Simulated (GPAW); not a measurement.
Consider KBiO3 (Pm-3m).

```
Bi K O
1.0
     4.28420    0.00000    0.00000
     0.00000    4.28420    0.00000
     0.00000    0.00000    4.28420
Bi K O
1 1 3
Cartesian
  2.1421 2.1421 2.1421
  0.0000 0.0000 0.0000
  0.0000 2.1421 2.1421
  2.1421 0.0000 2.1421
  2.1421 2.1421 0.0000
```

Absorber: atom 3, with 2 Bi at 2.14 Å (linear, site symmetry 4/mmm). Method: GPAW, LDA, excited-electron core hole (neutral cell), 10-atom cell with 6.1 Å between holes, 5×5×5 k points, dipole transitions, Gaussian full width 0.9 eV up to 4 eV, rising linearly to 3.5 eV at 25 eV, without spin-orbit coupling.

Question: What does the O K edge look like?

Main maxima up to 24 eV above the zero (height): 0.2 eV (0.99), 1.6 eV (0.87), 6.3 eV (2.65), 8.0 eV (2.49) and 18.6 eV (1.12). A K edge sees empty p states on the absorber. The total-energy difference is 531.61 eV. One term is added: -8.83 eV, since the hole is spin-paired here and a spin-polarised one costs that much less in the free atom (computed apart). The photon energy is then 522.78 eV. The functional leaves an error in such absolute values: in the free atom LDA prices this hole 4.1 eV below PBE (computed apart), and PBE is itself good to a few eV.

The O K spectrum (energy from the lowest empty level; intensity scaled to a mean of 1 over the first 20 eV):

| E (eV) | intensity |
| --- | --- |
| -2.0 | 0.00 |
| -1.5 | 0.00 |
| -1.0 | 0.02 |
| -0.5 | 0.26 |
| 0.0 | 0.88 |
| 0.5 | 0.91 |
| 1.0 | 0.76 |
| 1.5 | 0.87 |
| 2.0 | 0.69 |
| 2.5 | 0.40 |
| 3.0 | 0.17 |
| 3.5 | 0.04 |
| 4.0 | 0.06 |
| 4.5 | 0.18 |
| 5.0 | 0.59 |
| 5.5 | 1.50 |
| 6.0 | 2.44 |
| 6.5 | 2.60 |
| 7.0 | 2.24 |
| 7.5 | 2.33 |
| 8.0 | 2.49 |
| 8.5 | 2.19 |
| 9.0 | 1.72 |
| 9.5 | 1.47 |
| 10.0 | 1.34 |
| 10.5 | 1.14 |
| 11.0 | 0.97 |
| 11.5 | 0.88 |
| 12.0 | 0.82 |
| 12.5 | 0.70 |
| 13.0 | 0.51 |
| 13.5 | 0.33 |
| 14.0 | 0.25 |
| 14.5 | 0.26 |
| 15.0 | 0.34 |
| 15.5 | 0.46 |
| 16.0 | 0.58 |
| 16.5 | 0.71 |
| 17.0 | 0.84 |
| 17.5 | 0.96 |
| 18.0 | 1.06 |
| 18.5 | 1.11 |
| 19.0 | 1.10 |
| 19.5 | 1.00 |
| 20.0 | 0.86 |
| 20.5 | 0.72 |
| 21.0 | 0.63 |
| 21.5 | 0.59 |
| 22.0 | 0.59 |
| 22.5 | 0.62 |
| 23.0 | 0.66 |
| 23.5 | 0.72 |
| 24.0 | 0.79 |
| 24.5 | 0.89 |
| 25.0 | 1.01 |
| 25.5 | 1.15 |
| 26.0 | 1.28 |
| 26.5 | 1.39 |
| 27.0 | 1.46 |
| 27.5 | 1.50 |
| 28.0 | 1.50 |
| 28.5 | 1.47 |
| 29.0 | 1.43 |
| 29.5 | 1.38 |
| 30.0 | 1.33 |
| 30.5 | 1.27 |
| 31.0 | 1.21 |
| 31.5 | 1.16 |
| 32.0 | 1.10 |

The unit cell's mesh shows no gap over 0.35 eV. That is right for a metallic compound; for a small-gap or correlated insulator it would be the fault of the functional or of the assumed magnetic order, and the hole would be screened too well. The holes are only 6.1 Å apart, so the shape is probably not converged with cell size; no larger cell was run here. The mesh is coarse (0.29 Å⁻¹ between points), so small maxima may be mesh ripples. The structure is a computed Materials Project entry and may be a hypothetical form.

Run times and hardware (GPAW, LDA, KBiO3, cutoff 500 eV), all on 2 MPI ranks of Arm Neoverse V1, shared host:

| run | atoms | k-mesh | spectrum's k-mesh | empty bands | core hole | wall time |
| --- | --- | --- | --- | --- | --- | --- |
| SCF | 5 | 6×6×6 | – | – | – | 27 s |
| core-level spectrum | 10 | 4×4×4 | 5×5×5 | 96 | XCH | 4 min |

[Banner, clock and machine lines of the logs are left out without a mark of their own.]

[Logs are printed without paths, hosts, clocks, repeated set-up lines and the standing remarks that a program may print on its own settings, such as how far it seeks lower states.]

[Hosts, paths, dates, database ids (printed as entryN), source tags and the programs' standing remarks are cut or masked in the printed files.]

[Lists of maxima count a maximum above −3 eV only where it reaches 4 % of the highest in the window and stands out from its surroundings by 2 % of it (1.5 % where it reaches 55 %); shoulders and weaker maxima are passed over, and of the rest the first, up to two pre-edge ones and the few strongest are named.]
